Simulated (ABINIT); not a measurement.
# Quasiparticle gap of SiC (F-43m) in ABINIT, part 2 of 3

Aim: the G0W0 gap of SiC (F-43m) on PBE, step by step.

ABINIT 10.8.3; PBE and many-body steps on it, plane waves. Known limits of the many-body steps: not at the basis limit; coarse k mesh.

So far. Step 2 (Ground state): The gap is indirect, with the least direct gap 3.19 eV higher.

### 3. Bands along the symmetry lines

Level of this step: DFT, PBE, plane waves, norm-conserving pseudopotentials (ABINIT).

The cheap functional maps the bands first; the places of the edges decide which points the dearer methods must see.

run.abi reads:

```
acell 3*1.0 Angstrom
rprim 
  -0.000000000000 2.179000000000 2.179000000000
  2.179000000000 0.000000000000 2.179000000000
  2.179000000000 2.179000000000 -0.000000000000
ntypat 2
znucl 14 6
natom 2
typat 1 2
xred 
  0.000000000000 0.000000000000 0.000000000000
  0.250000000000 0.250000000000 0.250000000000
pp_dirpath "pseudos"
pseudos "Si.upf, C.upf"
ecut 37
iscf -2
irdden 1
kptopt 0
nkpt 50
kpt 
  0.00000000 0.00000000 0.00000000
  -0.06250000 -0.06250000 0.00000000
  -0.12500000 -0.12500000 0.00000000
  -0.18750000 -0.18750000 0.00000000
  -0.25000000 -0.25000000 0.00000000
  -0.31250000 -0.31250000 0.00000000
  -0.37500000 -0.37500000 0.00000000
  -0.43750000 -0.43750000 0.00000000
  -0.50000000 -0.50000000 0.00000000
  -0.48437500 -0.48437500 0.03125000
  -0.46875000 -0.46875000 0.06250000
  -0.45312500 -0.45312500 0.09375000
  -0.43750000 -0.43750000 0.12500000
  -0.42187500 -0.42187500 0.15625000
  -0.40625000 -0.40625000 0.18750000
  -0.39062500 -0.39062500 0.21875000
  -0.37500000 -0.37500000 0.25000000
  -0.37500000 0.00000000 0.37500000
  -0.32812500 0.00000000 0.32812500
  -0.28125000 0.00000000 0.28125000
  -0.23437500 0.00000000 0.23437500
  -0.18750000 0.00000000 0.18750000
  -0.14062500 0.00000000 0.14062500
  -0.09375000 0.00000000 0.09375000
  -0.04687500 0.00000000 0.04687500
  0.00000000 0.00000000 0.00000000
  0.00000000 0.00000000 0.06250000
  0.00000000 0.00000000 0.12500000
  0.00000000 0.00000000 0.18750000
  0.00000000 0.00000000 0.25000000
  0.00000000 0.00000000 0.31250000
  0.00000000 0.00000000 0.37500000
  0.00000000 0.00000000 0.43750000
  0.00000000 0.00000000 0.50000000
  -0.06250000 -0.03125000 0.46875000
  -0.12500000 -0.06250000 0.43750000
  -0.18750000 -0.09375000 0.40625000
  -0.25000000 -0.12500000 0.37500000
  -0.31250000 -0.15625000 0.34375000
  -0.37500000 -0.18750000 0.31250000
  -0.43750000 -0.21875000 0.28125000
  -0.50000000 -0.25000000 0.25000000
  -0.50000000 -0.28125000 0.21875000
  -0.50000000 -0.31250000 0.18750000
  -0.50000000 -0.34375000 0.15625000
  -0.50000000 -0.37500000 0.12500000
  -0.50000000 -0.40625000 0.09375000
  -0.50000000 -0.43750000 0.06250000
  -0.50000000 -0.46875000 0.03125000
  -0.50000000 -0.50000000 0.00000000
istwfk *1
nband 11
nbdbuf 2
tolwfr 1e-08
nstep 40
prtwf 0
prtvol 0
indata_prefix "in"
outdata_prefix "out"
tmpdata_prefix "tmp"
```

Launch:

```console
OMP_NUM_THREADS=1 mpirun -n 4 abinit run.abi > log
```

Numbers of over 12 decimals in the logs are rounded to 6 here.

The log of the run:

```text
.Version 10.8.3 of ABINIT. v10.8.2 released Aug 2026.

 Symmetries : space group F-4 3 m (#216); Bravais cF (face-center cubic)
[... echo of the input left out ...]
== DATASET  1 ==================================================================
-   mpi_nproc: 4, omp_nthreads: 1 (-1 if OMP is not activated)

--- !DatasetInfo
iteration_state: {dtset: 1, }
dimensions: {natom: 2, nkpt: 50, mband: 11, nsppol: 1, nspinor: 1, nspden: 1, mpw: 1524, }
cutoff_energies: {ecut:  37.0, pawecutdg:  -1.0, }
electrons: {nelect:   8.00000000E+00, charge:   0.00000000E+00, occopt:   1.00000000E+00, tsmear:   1.00000000E-02, }

 Real(R)+Recip(G) space primitive vectors, cartesian coordinates (Bohr,Bohr^-1):
 R(1)=  0.0000000  4.1177132  4.1177132  G(1)= -0.1214266  0.1214266  0.1214266
 R(2)=  4.1177132  0.0000000  4.1177132  G(2)=  0.1214266 -0.1214266  0.1214266
 R(3)=  4.1177132  4.1177132  0.0000000  G(3)=  0.1214266  0.1214266 -0.1214266
 Unit cell volume ucvol=  1.3963629E+02 bohr^3
 Angles (23,13,12)=  6.00000000E+01  6.00000000E+01  6.00000000E+01 degrees

 getcut: wavevector=  0.0000  0.0000  0.0000  ngfft=  32  32  32
         ecut(hartree)=     37.000   => boxcut(ratio)=   2.00684

--- Pseudopotential description ------------------------------------------------
- Si Generated using ONCVPSP code by D. R. Hamann
- 14.00000   4.00000  171031                  znucl, zion, pspdat
12 -101130 2 -1 1510                          pspcod,pspxc,lmax,lloc,mmax
     nproj     2     2     2
  pspatm : epsatm=    9.34321561
         --- l  ekb(1:nproj) -->
             0    5.168965    0.829883
             1    2.571282    0.578307
             2   -2.427311   -0.488097
 pspatm: atomic psp has been read  and splines computed

- C Generated using ONCVPSP code by D. R. Hamann
-  6.00000   4.00000  171031                  znucl, zion, pspdat
12 -101130 1 -1 1248                          pspcod,pspxc,lmax,lloc,mmax
     nproj     2     2     0
  pspatm : epsatm=    4.31346680
         --- l  ekb(1:nproj) -->
[...]
pspatm: atomic psp has been read  and splines computed

--------------------------------------------------------------------------------

================================================================================
 prteigrs : about to open file out_EIG
 Non-SCF case, kpt    1 (  0.00000  0.00000  0.00000), residuals and eigenvalues=
  7.31E-09  4.96E-09  5.11E-09  9.57E-09  4.44E-09  2.28E-09  5.11E-09  7.08E-09
[...]
-3.1511E-01  2.5118E-01  2.5118E-01  2.5118E-01  4.7989E-01  5.1987E-01
  5.1987E-01  5.1987E-01  7.8510E-01  7.8510E-01  8.5604E-01
 Non-SCF case, kpt    2 ( -0.06250 -0.06250  0.00000), residuals and eigenvalues=
  9.46E-10  3.51E-09  2.94E-09  7.57E-09  2.73E-09  5.13E-09  2.12E-09  7.33E-09
[...]
-3.1136E-01  2.3949E-01  2.4389E-01  2.4389E-01  4.8954E-01  5.1068E-01
[...]
1.01E-09  2.75E-09  3.28E-09  3.77E-09  2.35E-09  4.84E-09  1.51E-09  8.94E-09
[...]
-3.0018E-01  2.1014E-01  2.2553E-01  2.2553E-01  4.7852E-01  5.1628E-01
  5.5867E-01  5.5867E-01  6.7428E-01  8.0189E-01  9.1296E-01
[...]
Non-SCF case, kpt   49 ( -0.50000 -0.46875  0.03125), residuals and eigenvalues=
[...]
-1.3046E-01 -3.4798E-02  1.3098E-01  1.3132E-01  3.0612E-01  4.1484E-01
  7.5986E-01  7.6594E-01  7.9086E-01  9.7615E-01  1.0605E+00
 Non-SCF case, kpt   50 ( -0.50000 -0.50000  0.00000), residuals and eigenvalues=
[...]
-1.3075E-01 -3.5551E-02  1.3389E-01  1.3389E-01  3.0121E-01  4.1043E-01
  7.6569E-01  7.6569E-01  7.9395E-01  9.8755E-01  1.0706E+00

--- !ResultsGS
iteration_state: {dtset: 1, }
comment   : Summary of ground state results
lattice_vectors:
- [ -0.0000000,   4.1177132,   4.1177132, ]
- [  4.1177132,   0.0000000,   4.1177132, ]
- [  4.1177132,   4.1177132,  -0.0000000, ]
lattice_lengths: [   5.82333,    5.82333,    5.82333, ]
lattice_angles: [ 60.000,  60.000,  60.000, ] # degrees, (23, 13, 12)
lattice_volume:   1.3963629E+02
convergence: {deltae:  0.000E+00, res2:  0.000E+00, residm:  9.981E-09, diffor:  0.000E+00, }
etotal    :  -1.02697872E+01
entropy   :   0.00000000E+00
fermie    :   2.51183540E-01
cartesian_stress_tensor: null
pressure_GPa: null
xred      :
- [  0.0000E+00,   0.0000E+00,   0.0000E+00, Si]
- [  2.5000E-01,   2.5000E-01,   2.5000E-01,  C]
cartesian_forces: null
force_length_stats: {min: null, max: null, mean: null, }

 Integrated electronic density in atomic spheres:
 ------------------------------------------------
 Atom  Sphere_radius  Integrated_density
[...]
================================================================================

 ----iterations are completed or convergence reached----

 Mean square residual over all n,k,spin=   47.481E-10; max=  99.808E-10
 reduced coordinates (array xred) for    2 atoms
[...]
cartesian coordinates (angstrom) at end:
    1      0.000000     0.000000     0.000000
    2      1.089500     1.089500     1.089500
 length scales=  1.889726125908  1.889726125908  1.889726125908 bohr
              =  1.000000000000  1.000000000000  1.000000000000 angstroms
 prteigrs : about to open file out_EIG
 Eigenvalues (hartree) for nkpt=  50  k points:
 kpt#   1, nband= 11, wtk=  1.00000, kpt=  0.0000  0.0000  0.0000 (reduced coord)
[...]
kpt#   2, nband= 11, wtk=  1.00000, kpt= -0.0625 -0.0625  0.0000 (reduced coord)
[...]
kpt#   3, nband= 11, wtk=  1.00000, kpt= -0.1250 -0.1250  0.0000 (reduced coord)
[...]
kpt#  49, nband= 11, wtk=  1.00000, kpt= -0.5000 -0.4687  0.0313 (reduced coord)
  -0.13046   -0.03480    0.13098    0.13132    0.30612    0.41484    0.75986    0.76594
   0.79086    0.97615    1.06049
 kpt#  50, nband= 11, wtk=  1.00000, kpt= -0.5000 -0.5000  0.0000 (reduced coord)
  -0.13075   -0.03555    0.13389    0.13389    0.30121    0.41043    0.76569    0.76569
   0.79395    0.98755    1.07056

== END DATASET(S) ==============================================================
================================================================================

 -outvars: echo values of variables after computation  --------
            nband          11
             nkpt          50
          spgroup         216
 [... the other variables as echoed above ...]

 Calculation completed.
```

Elapsed: 4.4 s, on 4 MPI ranks of Intel Xeon Platinum 8375C at 2.90GHz (Ice Lake), shared host; peak memory 0.27 GiB; 17 s of CPU time.

Numbers from this step:

* gap: 1.361 eV
* k of the valence top: 0, 0, 0
* k of the conduction bottom: -0.5, -0.5, 0
* least direct gap: 4.553 eV

The gap is 1.361 eV, as in the run before at this level.

The electronic bands at the labelled points (eV, zero at the top of the highest filled band; v1 is the highest filled band, c1 the lowest empty one):

| point | v4 | v3 | v2 | v1 | c1 | c2 | c3 | c4 |
| --- | --- | --- | --- | --- | --- | --- | --- | --- |
| Γ | -15.41 | 0.00 | 0.00 | 0.00 | 6.22 | 7.31 | 7.31 | 7.31 |
| halfway | -13.81 | -3.35 | -1.94 | -1.94 | 4.06 | 6.35 | 10.58 | 10.58 |
| X | -10.39 | -7.80 | -3.19 | -3.19 | 1.36 | 4.33 | 14.00 | 14.00 |
| halfway | -10.34 | -7.64 | -4.23 | -3.04 | 2.10 | 5.31 | 13.33 | 13.54 |
| U | -10.39 | -7.28 | -5.55 | -2.60 | 3.11 | 7.78 | 11.84 | 12.45 |
| jump to K | -10.39 | -7.28 | -5.55 | -2.60 | 3.11 | 7.78 | 11.84 | 12.45 |
| halfway | -13.64 | -4.48 | -2.93 | -0.54 | 6.77 | 7.84 | 8.25 | 9.05 |
| Γ | -15.41 | 0.00 | 0.00 | 0.00 | 6.22 | 7.31 | 7.31 | 7.31 |
| halfway | -14.21 | -4.30 | -0.61 | -0.61 | 5.99 | 7.91 | 7.91 | 9.35 |
| L | -11.84 | -8.54 | -1.05 | -1.05 | 5.43 | 7.23 | 7.23 | 10.05 |
| halfway | -11.20 | -7.83 | -3.71 | -2.26 | 5.25 | 7.28 | 10.15 | 11.00 |
| W | -10.16 | -7.03 | -4.99 | -4.69 | 5.21 | 9.44 | 9.45 | 9.79 |
| halfway | -10.28 | -7.49 | -4.07 | -4.05 | 3.06 | 6.02 | 11.94 | 13.32 |
| X | -10.39 | -7.80 | -3.19 | -3.19 | 1.36 | 4.33 | 14.00 | 14.00 |

The electronic bands as a text plot (rows in eV, shown from -8.0 to 7.4 only):

```
    7.0 |+++++           +      ++++++++        +++++++
    6.4 |++++ ++                     +++++++
    5.8 |       ++      +     ++            +++++ ++++       +
    5.1 |    +    +    +    ++                   +    ++++++  +
    4.5 |          ++++                                     +  ++
    3.8 |     ++           +
    3.2 |       ++        +                                  +
    2.6 |               ++                                    +
    1.9 |         +   ++                                       +
    1.3 |          +++                                          +
    0.6 |
    0.0 |**                      **********
   -0.6 |  **                   *  ***  *  *****
   -1.3 |  ***              ****         **     *****
   -1.9 |    ***           *     ****               **
   -2.6 |       ***      **                *         **
   -3.2 |     **   ******       ***                    *       **
   -3.8 |                     **                      * *    **
   -4.5 |       **     **       *           *          * ****
   -5.1 |                *  **                          ****
   -5.8 |         *       **  **             **
   -6.4 |                   **
   -7.0 |          **     **                   *        *****
   -7.7 |            *****                            **     ****
         Γ           X  U|K            Γ         L        W     X
```

### 4. Empty states on the mesh, 4×4×4 mesh, 23 bands

The sums over transitions need many empty states on a uniform mesh; this step solves for them.

run.abi reads:

```
acell 3*1.0 Angstrom
rprim 
  -0.000000000000 2.179000000000 2.179000000000
  2.179000000000 0.000000000000 2.179000000000
  2.179000000000 2.179000000000 -0.000000000000
ntypat 2
znucl 14 6
natom 2
typat 1 2
xred 
  0.000000000000 0.000000000000 0.000000000000
  0.250000000000 0.250000000000 0.250000000000
pp_dirpath "pseudos"
pseudos "Si.upf, C.upf"
ecut 37
ngkpt 4 4 4
nshiftk 1
shiftk 0 0 0
kptopt 1
chksymbreak 0
iscf -2
irdden 1
istwfk *1
nband 23
nbdbuf 4
tolwfr 1e-09
nstep 60
prtvol 0
indata_prefix "in"
outdata_prefix "out"
tmpdata_prefix "tmp"
```

The log of the run:

```text
.Version 10.8.3 of ABINIT. v10.8.2 released Aug 2026.

 Symmetries : space group F-4 3 m (#216); Bravais cF (face-center cubic)
[... echo of the input left out ...]
== DATASET  1 ==================================================================
-   mpi_nproc: 4, omp_nthreads: 1 (-1 if OMP is not activated)

--- !DatasetInfo
iteration_state: {dtset: 1, }
dimensions: {natom: 2, nkpt: 8, mband: 23, nsppol: 1, nspinor: 1, nspden: 1, mpw: 1524, }
cutoff_energies: {ecut:  37.0, pawecutdg:  -1.0, }
electrons: {nelect:   8.00000000E+00, charge:   0.00000000E+00, occopt:   1.00000000E+00, tsmear:   1.00000000E-02, }

 Real(R)+Recip(G) space primitive vectors, cartesian coordinates (Bohr,Bohr^-1):
 R(1)=  0.0000000  4.1177132  4.1177132  G(1)= -0.1214266  0.1214266  0.1214266
 R(2)=  4.1177132  0.0000000  4.1177132  G(2)=  0.1214266 -0.1214266  0.1214266
 R(3)=  4.1177132  4.1177132  0.0000000  G(3)=  0.1214266  0.1214266 -0.1214266
 Unit cell volume ucvol=  1.3963629E+02 bohr^3
 Angles (23,13,12)=  6.00000000E+01  6.00000000E+01  6.00000000E+01 degrees

 getcut: wavevector=  0.0000  0.0000  0.0000  ngfft=  32  32  32
         ecut(hartree)=     37.000   => boxcut(ratio)=   2.00684

--- Pseudopotential description ------------------------------------------------
- Si Generated using ONCVPSP code by D. R. Hamann
- 14.00000   4.00000  171031                  znucl, zion, pspdat
12 -101130 2 -1 1510                          pspcod,pspxc,lmax,lloc,mmax
     nproj     2     2     2
  pspatm : epsatm=    9.34321561
         --- l  ekb(1:nproj) -->
             0    5.168965    0.829883
             1    2.571282    0.578307
             2   -2.427311   -0.488097
 pspatm: atomic psp has been read  and splines computed

- C Generated using ONCVPSP code by D. R. Hamann
-  6.00000   4.00000  171031                  znucl, zion, pspdat
12 -101130 1 -1 1248                          pspcod,pspxc,lmax,lloc,mmax
     nproj     2     2     0
  pspatm : epsatm=    4.31346680
         --- l  ekb(1:nproj) -->
[...]
pspatm: atomic psp has been read  and splines computed

--------------------------------------------------------------------------------

================================================================================
 prteigrs : about to open file out_EIG
 Non-SCF case, kpt    1 (  0.00000  0.00000  0.00000), residuals and eigenvalues=
  5.63E-11  1.37E-10  2.52E-10  6.02E-10  3.56E-10  4.49E-11  1.57E-10  8.34E-10
  5.60E-11  6.14E-10  3.51E-10  1.11E-10  3.04E-10  5.13E-10  3.12E-10  1.53E-10
  2.10E-10  3.22E-10  5.06E-10  2.94E-09  2.72E-09  7.14E-09  2.18E-09
 -3.1511E-01  2.5118E-01  2.5118E-01  2.5118E-01  4.7989E-01  5.1987E-01
  5.1987E-01  5.1987E-01  7.8510E-01  7.8510E-01  8.5604E-01  8.8634E-01
  8.8634E-01  8.8634E-01  1.1155E+00  1.4861E+00  1.4861E+00  1.4861E+00
  1.7795E+00  1.7795E+00  1.7795E+00  1.8267E+00  1.8267E+00
 prteigrs : prtvol=0 or 1, do not print more k-points.

--- !ResultsGS
iteration_state: {dtset: 1, }
comment   : Summary of ground state results
lattice_vectors:
- [ -0.0000000,   4.1177132,   4.1177132, ]
- [  4.1177132,   0.0000000,   4.1177132, ]
- [  4.1177132,   4.1177132,  -0.0000000, ]
lattice_lengths: [   5.82333,    5.82333,    5.82333, ]
lattice_angles: [ 60.000,  60.000,  60.000, ] # degrees, (23, 13, 12)
lattice_volume:   1.3963629E+02
convergence: {deltae:  0.000E+00, res2:  0.000E+00, residm:  9.804E-10, diffor:  0.000E+00, }
etotal    :  -1.02697872E+01
entropy   :   0.00000000E+00
fermie    :   2.51183540E-01
cartesian_stress_tensor: null
pressure_GPa: null
xred      :
- [  0.0000E+00,   0.0000E+00,   0.0000E+00, Si]
- [  2.5000E-01,   2.5000E-01,   2.5000E-01,  C]
cartesian_forces: null
force_length_stats: {min: null, max: null, mean: null, }

 Integrated electronic density in atomic spheres:
 ------------------------------------------------
 Atom  Sphere_radius  Integrated_density
[...]
================================================================================

 ----iterations are completed or convergence reached----

 Mean square residual over all n,k,spin=   39.222E-11; max=  98.041E-11
 reduced coordinates (array xred) for    2 atoms
       0.000000000000      0.000000000000      0.000000000000
       0.250000000000      0.250000000000      0.250000000000

 cartesian coordinates (angstrom) at end:
    1      0.000000     0.000000     0.000000
    2      1.089500     1.089500     1.089500
 length scales=  1.889726125908  1.889726125908  1.889726125908 bohr
              =  1.000000000000  1.000000000000  1.000000000000 angstroms
 prteigrs : about to open file out_EIG
 Eigenvalues (hartree) for nkpt=   8  k points:
 kpt#   1, nband= 23, wtk=  0.01563, kpt=  0.0000  0.0000  0.0000 (reduced coord)
  -0.31511    0.25118    0.25118    0.25118    0.47989    0.51987    0.51987    0.51987
   0.78510    0.78510    0.85604    0.88634    0.88634    0.88634    1.11545    1.48606
   1.48606    1.48606    1.77947    1.77947    1.77947    1.82670    1.82670
 prteigrs : prtvol=0 or 1, do not print more k-points.

== END DATASET(S) ==============================================================
================================================================================

 -outvars: echo values of variables after computation  --------
            nband          23
             nkpt           8
          spgroup         216
 [... the other variables as echoed above ...]

 Calculation completed.
```

Run time: 3.9 s. Hardware: 4 MPI ranks; peak memory 0.26 GiB.

This step gave:

| Quantity | Value |
| --- | --- |
| gap | 1.361 eV |
| k of the valence top | 0, 0, 0 |
| k of the conduction bottom | 0.5, 0.5, 0 |
| least direct gap | 4.553 eV |
| k points computed | 8 |
| lowest point of the top converged band, above the valence top | 34.06 eV |

On this mesh the gap is 1.361 eV.

(Continued in part 3 of 3.)

[Paths, hosts, dates, memory and timing lines, banners, echoed tables and standing remarks are left out of the program output.]

[Logs are printed without paths, hosts, clocks, repeated set-up lines and the standing remarks that a program may print on its own settings, such as how far it seeks lower states.]

[Runs of the session that timed out or met a known fault of the program may be left out.]

[Hosts, paths, dates, database ids (printed as entryN), source tags and the programs' standing remarks are cut or masked in the printed files.]

[G0W0 gaps are taken among the corrected bands and points alone; a level outside them can change the order at an edge.]

[Where the unnamed code stands beside ABINIT at settings called matched, ABINIT's density can come from a denser mesh and the files from another edition; pairs whose starting gaps differed by over 0.03 eV were left out, so agreement reads better than it is.]
